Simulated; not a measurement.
# Hyperfine shifts in Li2NiF4 from spin-polarised DFT

How far does Ni shift the 7Li and 19F resonances of Li2NiF4 at 320 K?

Method: DFT, PBEsol+U, plane-wave PAW, default files (PAW set soft_2), collinear spin, scalar-relativistic.

### Step 1. Starting point

Symmetry: Imma, No. 74, orthorhombic system. Conventional cell: a = 5.754 Å, b = 5.899 Å, c = 8.200 Å, α = 90.00°, β = 90.00°, γ = 90.00°. Nearest to Ni lie 6 F at 1.97 to 2.01 Å. Nearest to F lie 2 Li at 1.89 to 2.03 Å and 2 Ni at 2.01 Å. Nearest to F lie 3 Li at 1.87 to 1.99 Å and 1 Ni at 1.97 Å. Li has 4 F at 1.87 to 1.89 Å nearest. Li has 6 F at 1.99 to 2.03 Å nearest. Farther neighbours and most contacts between anions are not listed.

The cell is a computed entry of the Materials Project; it need not be the form that is stable at ambient conditions. The atoms were relaxed beforehand at this level of theory at fixed cell, with all moments parallel.

### Step 2. All moments parallel

With all Ni moments parallel, the spin density at each nucleus is that of the fully magnetised paramagnet. A Hubbard U holds the open shell closer to the ion than the plain functional does, which changes how much spin reaches the ligands.

input.yaml reads:

```yaml
crystal:
  lattice:
    - [-2.8769086451, 2.9496268703, 4.0997588655]
    - [2.8769086451, -2.9496268703, 4.0997588655]
    - [2.8769086451, 2.9496268703, -4.0997588655]
  atoms:
    - { symbol: Ni, position: [0.5, 0.0, 0.5], spin: 2.0 }
    - { symbol: Ni, position: [0.0, 0.0, 0.0], spin: 2.0 }
    - { symbol: F, position: [0.7473935628, 0.7597064881, 0.5123129254] }
    - { symbol: F, position: [0.2764408277, 0.7601092613, 0.5163315665] }
    - { symbol: F, position: [0.7473935628, 0.2350806374, 0.9876870746] }
    - { symbol: F, position: [0.7437776948, 0.7601092613, 0.9836684335] }
    - { symbol: F, position: [0.2562223052, 0.2398907387, 0.0163315665] }
    - { symbol: F, position: [0.7235591723, 0.2398907387, 0.4836684335] }
    - { symbol: F, position: [0.2526064372, 0.7649193626, 0.0123129254] }
    - { symbol: F, position: [0.2526064372, 0.2402935119, 0.4876870746] }
    - { symbol: Li, position: [0.8869285007, 0.6369285007, 0.25] }
    - { symbol: Li, position: [0.5, 0.0, 0.0] }
    - { symbol: Li, position: [0.5, 0.5, 0.5] }
    - { symbol: Li, position: [0.1130714993, 0.3630714993, 0.75] }
magnetization:
  spin_polarized: true
kpoints:
  mp_grid: { grid: [5, 5, 5] }
scf:
  lower_state_search: "off"
  occupations: { method: fermi_dirac, width: 0.02 }
hamiltonian:
  xc: pbesol
  hubbard: [{ species: Ni, l: d, u_eff: 5 }]
output:
  efg:
    contact_densities: true
    quadrupole_moments_barn: { Ni: 0.162, Li: -0.0401 }
  forces: false
  write_density: true
  write_potential: true
  elf: true
  volumetric_format: npy
```

Run with:

```console
dft run input.yaml --threads 4 --pin off --max-ram 8192MiB --backend cpu --events-out ev --progress --plain --runs-dir out
```

Numbers of over 12 decimals in the logs are rounded to 6 here.

The log of the run:

```text
[a pick of lines, long numbers rounded; other set-up, energy and force rows are left out]
Functional definition: PBEsol
Crystal: 14 atoms, lattice volume = 139.159 Å³
Basis set: ecut = 420 eV, 2725 PW (Γ)
Symmetry: 8 space group operations
Magnetic group: BNS 74.554 (UNI 652), of the structure as read, at distance tolerance 5.2e-5 Å
k-points: 27 of 125
Functional: x = pbesol(κ = 0.804, μ = 0.123457), c = pbesol(β = 0.046)
SCF iter   1: F=—  HF=-18892.695199 eV  |F-HF|=—  |Δ(HF+E_count)|=         —  Δρ=3.49e-1 (↑1.47e-1 ↓3.49e-1)  dr2=2.71e2  dr2_m=1.60e1  M=0.322 μB ∫|m|=0.340 μB  β_m=0.30  ethr=3.10e-3  ⟨swp⟩=6.1  Hψ=14378  notcnv=0  defer=88
preconditioner: auto → Kerker (q_TF=auto, 2.599 Å⁻¹)  [metal: Δε(μ)=0.013 eV  Ē_g=18.681 eV  σ=0.020 eV  W_gap=0.15  n_scr=50 (ndim 8)  ℏωp=28.2 eV  f_vac=0.005  D(μ)=14.45/eV (n_scr^D=178)]
SCF iter   2: F=—  HF=-18838.347897 eV  |F-HF|=—  |Δ(HF+E_count)|=    5.43e1  Δρ=1.48e-1 (↑3.47e-2 ↓1.48e-1)  dr2=4.52e1  dr2_m=6.27e0  M=3.781 μB ∫|m|=3.793 μB  β_m=0.30  ethr=3.10e-3  ⟨swp⟩=4.0  Hψ=10128  notcnv=0  defer=395
SCF iter   3: F=—  HF=-18832.978087 eV  |F-HF|=—  |Δ(HF+E_count)|=    5.37e0  Δρ=4.71e-2 (↑3.29e-2 ↓4.71e-2)  dr2=6.96e0  dr2_m=6.14e-1  M=4.000 μB ∫|m|=4.052 μB  β_m=0.36  ethr=3.10e-3  ⟨swp⟩=2.9  Hψ=6474  notcnv=0  defer=423
SCF iter   4: F=—  HF=-18832.945673 eV  |F-HF|=—  |Δ(HF+E_count)|=   3.24e-2  Δρ=2.94e-2 (↑1.92e-2 ↓2.94e-2)  dr2=2.79e0  dr2_m=2.34e-1  M=4.000 μB ∫|m|=4.085 μB  β_m=0.53  ethr=3.10e-3  ⟨swp⟩=2.6  Hψ=7106  notcnv=0  defer=450
SCF iter   5: F=—  HF=-18834.804731 eV  |F-HF|=—  |Δ(HF+E_count)|=    1.86e0  Δρ=3.38e-2 (↑8.37e-3 ↓3.38e-2)  dr2=1.08e0  dr2_m=3.11e-1  M=4.000 μB ∫|m|=4.122 μB  β_m=0.71  ethr=2.69e-3  ⟨swp⟩=2.7  Hψ=5971  notcnv=0  defer=554
SCF iter   6: F=—  HF=-18835.275164 eV  |F-HF|=—  |Δ(HF+E_count)|=   4.70e-1  Δρ=1.57e-2 (↑4.82e-3 ↓1.57e-2)  dr2=3.40e-1  dr2_m=7.52e-2  M=4.000 μB ∫|m|=4.098 μB  β_m=0.73  ethr=1.04e-3  ⟨swp⟩=2.8  Hψ=6159  notcnv=0  defer=566
SCF iter   7: F=—  HF=-18835.248927 eV  |F-HF|=—  |Δ(HF+E_count)|=   2.62e-2  Δρ=5.79e-3 (↑1.86e-3 ↓5.79e-3)  dr2=5.86e-2  dr2_m=1.25e-2  M=4.000 μB ∫|m|=4.085 μB  β_m=0.87  ethr=3.27e-4  ⟨swp⟩=2.1  Hψ=4925  notcnv=0  defer=571
SCF iter   8: F=—  HF=-18835.253490 eV  |F-HF|=—  |Δ(HF+E_count)|=   4.56e-3  Δρ=1.63e-3 (↑1.09e-3 ↓1.63e-3)  dr2=9.32e-3  dr2_m=2.80e-4  M=4.000 μB ∫|m|=4.078 μB  β_m=0.93  ethr=5.63e-5  ⟨swp⟩=2.7  Hψ=5691  notcnv=0  defer=571
SCF iter   9: F=—  HF=-18835.256188 eV  |F-HF|=—  |Δ(HF+E_count)|=   2.70e-3  Δρ=2.14e-3 (↑4.73e-4 ↓2.14e-3)  dr2=5.72e-3  dr2_m=1.54e-3  M=4.000 μB ∫|m|=4.078 μB  β_m=0.90  ethr=8.96e-6  ⟨swp⟩=2.2  Hψ=5448  notcnv=0  defer=574
SCF iter  10: F=—  HF=-18835.256080 eV  |F-HF|=—  |Δ(HF+E_count)|=   1.08e-4  Δρ=1.61e-3 (↑3.55e-4 ↓1.61e-3)  dr2=3.33e-3  dr2_m=9.03e-4  M=4.000 μB ∫|m|=4.079 μB  β_m=0.95  ethr=5.50e-6  ⟨swp⟩=2.8  Hψ=5154  notcnv=0  defer=574
SCF iter  11: F=—  HF=-18835.255744 eV  |F-HF|=—  |Δ(HF+E_count)|=   3.36e-4  Δρ=3.16e-4 (↑1.61e-4 ↓3.16e-4)  dr2=1.86e-4  dr2_m=2.34e-5  M=4.000 μB ∫|m|=4.080 μB  β_m=0.91  ethr=3.20e-6  ⟨swp⟩=2.0  Hψ=5154  notcnv=0  defer=574
SCF iter  12: F=—  HF=-18835.255730 eV  |F-HF|=—  |Δ(HF+E_count)|=   1.34e-5  Δρ=9.50e-5 (↑7.06e-5 ↓9.50e-5)  dr2=3.86e-5  dr2_m=2.98e-7  M=4.000 μB ∫|m|=4.080 μB  β_m=0.95  ethr=1.79e-7  ⟨swp⟩=2.0  Hψ=5648  notcnv=0  defer=574
SCF iter  13: F=—  HF=-18835.255727 eV  |F-HF|=—  |Δ(HF+E_count)|=   3.49e-6  Δρ=6.49e-5 (↑5.19e-5 ↓6.49e-5)  dr2=9.89e-6  dr2_m=1.70e-7  M=4.000 μB ∫|m|=4.080 μB  β_m=0.82  ethr=3.72e-8  ⟨swp⟩=2.0  Hψ=5906  notcnv=0  defer=574
SCF iter  14: F=—  HF=-18835.255724 eV  |F-HF|=—  |Δ(HF+E_count)|=   2.54e-6  Δρ=2.49e-5 (↑1.82e-5 ↓2.49e-5)  dr2=1.78e-6  dr2_m=3.86e-8  M=4.000 μB ∫|m|=4.080 μB  β_m=0.91  ethr=9.51e-9  ⟨swp⟩=2.0  Hψ=5798  notcnv=0  defer=574
SCF iter  15: F=—  HF=-18835.255724 eV  |F-HF|=—  |Δ(HF+E_count)|=   1.90e-8  Δρ=7.72e-6 (↑6.66e-6 ↓7.72e-6)  dr2=2.59e-7  dr2_m=5.54e-9  M=4.000 μB ∫|m|=4.080 μB  β_m=0.94  ethr=1.71e-9  ⟨swp⟩=2.0  Hψ=4823  notcnv=0  defer=574
SCF iter  16: F=-18835.255724 eV  HF=-18835.255724 eV  |F-HF|=2.43e-8  |Δ(HF+E_count)|=   6.82e-8  Δρ=5.47e-6 (↑4.73e-6 ↓5.47e-6)  dr2=7.98e-8  dr2_m=2.53e-9  M=4.000 μB ∫|m|=4.080 μB  ethr=9.62e-11  ⟨swp⟩=11.6  Hψ=17490  notcnv=0
SCF 1 converged in 16 iterations: F = -18835.255724 eV  dr2 = 7.98e-8
SCF converged after 16 iterations
Magnetization: 4.0000 μB (54.0000 up, 50.0000 down)
Absolute magnetization: 4.0769 μB (∫|ρ↑−ρ↓|, with the PAW one-centre terms)
Per-site moments (μB) at R_I (Å): [(1.707563, 0.812355), (1.707563, 0.812355), (0.067280, 0.781249), (0.035572, 0.770468), (0.067280, 0.781249), (0.035572, 0.770468), (0.035572, 0.770468), (0.035572, 0.770468), (0.067280, 0.781249), (0.067280, 0.781249), (0.000935382, 0.770468), (-0.000314512, 0.822542), (-0.000314512, 0.822542), (0.000935382, 0.770468)]
Free energy (F): -18835.255724 eV
Fermi energy:    5.326772 eV
--- PAW observables at the nuclei: V_zz in 10²¹ V/m², potentials from the cell's mean, atoms counted from 1 ---
  atom   1  Ni V_zz =    -3.064003   η = 0.0276   by run symmetry: allowed   C_q = -12.0021 MHz
            electrostatic potential = -3562.203010 V   contact ρ = 130107.679767 e/Å³   contact ρ_s (e/Å³): all electrons -2.376742, valence +2.908676
  atom   2  Ni V_zz =    -3.064003   η = 0.0276   by run symmetry: allowed   C_q = -12.0021 MHz
            electrostatic potential = -3562.203010 V   contact ρ = 130107.679767 e/Å³   contact ρ_s (e/Å³): all electrons -2.376742, valence +2.908676
  atom   3  F  V_zz =    -5.135321   η = 0.1499   by run symmetry: allowed
            electrostatic potential = -735.143765 V   contact ρ = 3108.910915 e/Å³   contact ρ_s (e/Å³): all electrons +0.695476, valence +0.866788
  atom   4  F  V_zz =    +5.698048   η = 0.3192   by run symmetry: allowed
            electrostatic potential = -735.822083 V   contact ρ = 3108.488957 e/Å³   contact ρ_s (e/Å³): all electrons +0.323028, valence +0.411832
  atom   5  F  V_zz =    -5.135321   η = 0.1499   by run symmetry: allowed
            electrostatic potential = -735.143765 V   contact ρ = 3108.910915 e/Å³   contact ρ_s (e/Å³): all electrons +0.695476, valence +0.866788
  atom   6  F  V_zz =    +5.698048   η = 0.3192   by run symmetry: allowed
            electrostatic potential = -735.822083 V   contact ρ = 3108.488957 e/Å³   contact ρ_s (e/Å³): all electrons +0.323028, valence +0.411832
  atom   7  F  V_zz =    +5.698048   η = 0.3192   by run symmetry: allowed
            electrostatic potential = -735.822083 V   contact ρ = 3108.488957 e/Å³   contact ρ_s (e/Å³): all electrons +0.323028, valence +0.411832
  atom   8  F  V_zz =    +5.698048   η = 0.3192   by run symmetry: allowed
            electrostatic potential = -735.822083 V   contact ρ = 3108.488957 e/Å³   contact ρ_s (e/Å³): all electrons +0.323028, valence +0.411832
  atom   9  F  V_zz =    -5.135321   η = 0.1499   by run symmetry: allowed
            electrostatic potential = -735.143765 V   contact ρ = 3108.910915 e/Å³   contact ρ_s (e/Å³): all electrons +0.695476, valence +0.866788
  atom  10  F  V_zz =    -5.135321   η = 0.1499   by run symmetry: allowed
            electrostatic potential = -735.143765 V   contact ρ = 3108.910915 e/Å³   contact ρ_s (e/Å³): all electrons +0.695476, valence +0.866788
  atom  11  Li V_zz =    -0.058895   η = 0.6498   by run symmetry: allowed   C_q = +0.0571 MHz
            electrostatic potential = -167.823509 V   contact ρ = 93.016299 e/Å³   contact ρ_s (e/Å³): all electrons +0.006982, valence +0.007002
  atom  12  Li V_zz =    +0.097062   η = 0.1253   by run symmetry: allowed   C_q = -0.0941 MHz
            electrostatic potential = -167.832358 V   contact ρ = 92.959928 e/Å³   contact ρ_s (e/Å³): all electrons -0.003017, valence -0.003011
  atom  13  Li V_zz =    +0.097062   η = 0.1253   by run symmetry: allowed   C_q = -0.0941 MHz
            electrostatic potential = -167.832358 V   contact ρ = 92.959928 e/Å³   contact ρ_s (e/Å³): all electrons -0.003017, valence -0.003011
  atom  14  Li V_zz =    -0.058895   η = 0.6498   by run symmetry: allowed   C_q = +0.0571 MHz
            electrostatic potential = -167.823509 V   contact ρ = 93.016299 e/Å³   contact ρ_s (e/Å³): all electrons +0.006982, valence +0.007002
--- Band table (eV; the first three rows and the last of 54) ---
  k-point 0 ↑: bands = ["-99.4051", "-99.4041", "-60.0000", "-59.9840", "-59.9227", "-59.9207", "-59.8678", "-59.8660", "-37.9927", "-37.9893", "-37.9364", "-37.9181", "-18.5098", "-18.1389", "-18.0833", "-18.0804", "-17.4958", "-17.4068", "-17.3825", "-17.3095", "-2.4838", "-2.2956", "-2.2113", "-1.8467", "-1.7961", "-1.7802", "-1.7006", "-1.5654", "-1.1059", "-1.0037", "-0.8828", "-0.1132", "-0.0309", "0.3481", "0. [...]
  k-point 1 ↑: bands = ["-99.4049", "-99.4041", "-59.9985", "-59.9856", "-59.9225", "-59.9209", "-59.8676", "-59.8662", "-37.9922", "-37.9896", "-37.9347", "-37.9199", "-18.4621", "-18.1629", "-18.0964", "-18.0884", "-17.4892", "-17.4025", "-17.3973", "-17.3176", "-2.3384", "-2.2770", "-2.0799", "-2.0044", "-1.8365", "-1.7358", "-1.6067", "-1.4618", "-1.1786", "-0.8504", "-0.6466", "-0.3108", "-0.0746", "-0.0014", "0 [...]
  k-point 2 ↑: bands = ["-99.4046", "-99.4043", "-59.9945", "-59.9896", "-59.9220", "-59.9214", "-59.8672", "-59.8667", "-37.9912", "-37.9903", "-37.9302", "-37.9245", "-18.3456", "-18.2287", "-18.1173", "-18.1138", "-17.4710", "-17.4411", "-17.3722", "-17.3412", "-2.3458", "-2.2904", "-2.0230", "-1.9495", "-1.7184", "-1.4140", "-1.3272", "-1.2736", "-1.1369", "-0.8762", "-0.7181", "-0.6448", "-0.1735", "0.1693", "0. [...]
  k-point 26 ↓: bands = ["-97.1785", "-97.1775", "-57.8082", "-57.7898", "-57.7582", "-57.7559", "-57.7021", "-57.7005", "-37.9891", "-37.9882", "-37.9353", "-37.9199", "-18.2856", "-17.9971", "-17.9614", "-17.8443", "-17.4243", "-17.3675", "-17.3186", "-17.1594", "-1.8146", "-1.3731", "-1.0907", "-0.7767", "-0.5911", "-0.5469", "-0.2008", "-0.1603", "0.0117", "0.2525", "0.3040", "0.3569", "0.4636", "0.5501", "0.5652 [...]
Occupation matrices written to <dir>
```

Elapsed: 16 s, on 4 threads of Arm Neoverse V2, shared host; peak memory 0.88 GiB.

The cell holds 4.00 μB on 2 Ni, so S = 1.00. The contact field is B = (2μ₀/3) μB ρ_s, 7.769 T for 1 e/Å³, and A_iso = γB/(2πS) sums over all ions. The valence part leaves out the polarisation of the shells that the files keep in the core (H has none; for Li and Na most or all inner electrons count as valence):

```
 site  atom  atoms in cell                            links to Ni  field (T)  valence part (T)  A_iso (MHz)
Li(1)    11              2  6 Ni through links of 120 to 122° (6)     0.0542            0.0544        0.898
Li(2)    12              2    4 Ni through links of 92 to 94° (8)    -0.0234           -0.0234       -0.388
 F(1)     3              4               bonded to 2 Ni at 2.01 Å       5.40              6.73          217
 F(2)     4              4               bonded to 1 Ni at 1.97 Å       2.51              3.20          101
```

Spin density in the bc plane of the conventional cell at fractional x = 0.000, with atoms of Ni and F and Li within 0.2 Å of it.

Values in e/Å³, 22 rows by 16 columns, each cell a mean:
```
3.3 0.4 0.0 0.0 0.0 0.0 0.1 1.7 3.3 0.4 0.0 0.0 0.0 0.0 0.1 1.7
0.8 0.1 0.0 0.0 0.0 0.0 0.0 0.4 0.8 0.1 0.0 0.0 0.0 0.0 0.0 0.4
0.1 0.0 0.0 0.0 0.0 0.0 0.0 0.0 0.1 0.0 0.0 0.0 0.0 0.0 0.0 0.0
0.0 0.0 0.0 0.0 0.0 0.0 0.0 0.0 0.0 0.0 0.0 0.0 0.0 0.0 0.0 0.0
0.1 0.0 0.0 0.0 0.0 0.0 0.0 0.1 0.2 0.0 0.0 0.0 0.0 0.0 0.0 0.1
0.1 0.0 0.0 0.0 0.0 0.0 0.0 0.0 0.1 0.0 0.0 0.0 0.0 0.0 0.0 0.1
0.0 0.0 0.0 0.0 0.0 0.0 0.0 0.0 0.0 0.0 0.0 0.0 0.0 0.0 0.0 0.0
0.0 0.0 0.0 0.0 0.0 0.0 0.0 0.0 0.0 0.0 0.0 0.0 0.0 0.0 0.0 0.0
0.0 0.0 0.0 0.0 0.0 0.0 0.0 0.0 0.0 0.0 0.0 0.0 0.0 0.0 0.0 0.0
0.0 0.0 0.0 0.0 0.0 0.0 0.0 0.0 0.0 0.0 0.0 0.0 0.0 0.0 0.0 0.0
0.0 0.0 0.0 0.0 0.0 0.0 0.0 0.0 0.0 0.0 0.0 0.0 0.0 0.0 0.0 0.0
0.0 0.0 0.0 0.0 0.0 0.0 0.0 0.0 0.0 0.0 0.0 0.0 0.0 0.0 0.0 0.0
0.0 0.0 0.0 0.0 0.0 0.0 0.0 0.0 0.0 0.0 0.0 0.0 0.0 0.0 0.0 0.0
0.0 0.0 0.0 0.0 0.0 0.0 0.0 0.0 0.0 0.0 0.0 0.0 0.0 0.0 0.0 0.0
0.0 0.0 0.0 0.0 0.0 0.0 0.0 0.0 0.0 0.0 0.0 0.0 0.0 0.0 0.0 0.0
0.1 0.0 0.0 0.0 0.0 0.0 0.0 0.1 0.0 0.0 0.0 0.0 0.0 0.0 0.0 0.0
0.1 0.0 0.0 0.0 0.0 0.0 0.0 0.1 0.1 0.0 0.0 0.0 0.0 0.0 0.0 0.0
0.1 0.0 0.0 0.0 0.0 0.0 0.0 0.1 0.1 0.0 0.0 0.0 0.0 0.0 0.0 0.0
0.0 0.0 0.0 0.0 0.0 0.0 0.0 0.0 0.0 0.0 0.0 0.0 0.0 0.0 0.0 0.0
0.2 0.0 0.0 0.0 0.0 0.0 0.0 0.1 0.2 0.0 0.0 0.0 0.0 0.0 0.0 0.1
1.6 0.1 0.0 0.0 0.0 0.0 0.0 0.8 1.6 0.1 0.0 0.0 0.0 0.0 0.0 0.7
4.9 0.8 0.0 0.0 0.0 0.0 0.2 2.9 4.9 0.8 0.1 0.0 0.0 0.0 0.2 2.8
```
Columns run along b (5.9 Å), rows up along c (8.2 Å), edges of the conventional cell, whose origin can differ from the input's. Atoms in or near the plane, at fractional coordinates: Ni at (0.50, 0.00), Ni at (0.00, 0.00), F at (0.52, 0.76), F at (0.98, 0.76), F at (0.02, 0.24), F at (0.48, 0.24), Li at (0.25, 0.64), Li at (0.75, 0.36).

### Step 3. One ion reversed at a time

Above the ordering point the moments are not free: their couplings set the Weiss constant, which scales every shift. Reversing one ion measures these couplings, and shows at once how much of each shift that ion sends.

Changes to input.yaml since step 2:

```diff
@@ -6,4 +6,4 @@
   atoms:
-    - { symbol: Ni, position: [0.5, 0.0, 0.5], spin: 2.0 }
-    - { symbol: Ni, position: [0.0, 0.0, 0.0], spin: 2.0 }
+    - { symbol: Ni, position: [0.5, 0.0, 0.5], spin: -1.7 }
+    - { symbol: Ni, position: [0.0, 0.0, 0.0], spin: 1.7 }
     - { symbol: F, position: [0.7473935628, 0.7597064881, 0.5123129254] }
@@ -35,5 +35 @@
   forces: false
-  write_density: true
-  write_potential: true
-  elf: true
-  volumetric_format: npy
```

The log of the run:

```text
[a pick of lines, long numbers rounded; other set-up, energy and force rows are left out]
[...]
atom   1  Ni V_zz =    -3.059880   η = 0.0061   by run symmetry: allowed   C_q = -11.9860 MHz
[...]
atom   2  Ni V_zz =    -3.059856   η = 0.0061   by run symmetry: allowed   C_q = -11.9859 MHz
[...]
atom   3  F  V_zz =    -5.129386   η = 0.1732   by run symmetry: allowed
[...]
atom   4  F  V_zz =    +5.699276   η = 0.3191   by run symmetry: allowed
[...]
atom   5  F  V_zz =    -5.129386   η = 0.1732   by run symmetry: allowed
[...]
atom   6  F  V_zz =    +5.699289   η = 0.3191   by run symmetry: allowed
[...]
atom   7  F  V_zz =    +5.699289   η = 0.3191   by run symmetry: allowed
[...]
atom   8  F  V_zz =    +5.699276   η = 0.3191   by run symmetry: allowed
[...]
atom   9  F  V_zz =    -5.129386   η = 0.1732   by run symmetry: allowed
[...]
atom  10  F  V_zz =    -5.129386   η = 0.1732   by run symmetry: allowed
[...]
atom  11  Li V_zz =    -0.058634   η = 0.6556   by run symmetry: allowed   C_q = +0.0569 MHz
[...]
atom  12  Li V_zz =    +0.096987   η = 0.1238   by run symmetry: allowed   C_q = -0.0940 MHz
[...]
atom  13  Li V_zz =    +0.096987   η = 0.1238   by run symmetry: allowed   C_q = -0.0940 MHz
[...]
atom  14  Li V_zz =    -0.058634   η = 0.6556   by run symmetry: allowed   C_q = +0.0569 MHz
[...]
Occupation matrices written to <dir>
```

It took 22 s on 4 threads; peak memory 0.99 GiB.

(Part 1 of 2 ends here.)

[Logs are printed without paths, hosts, clocks, repeated set-up lines and the standing remarks that a program may print on its own settings, such as how far it seeks lower states.]

[Hosts, paths, dates, database ids (printed as entryN), source tags and the programs' standing remarks are cut or masked in the printed files.]
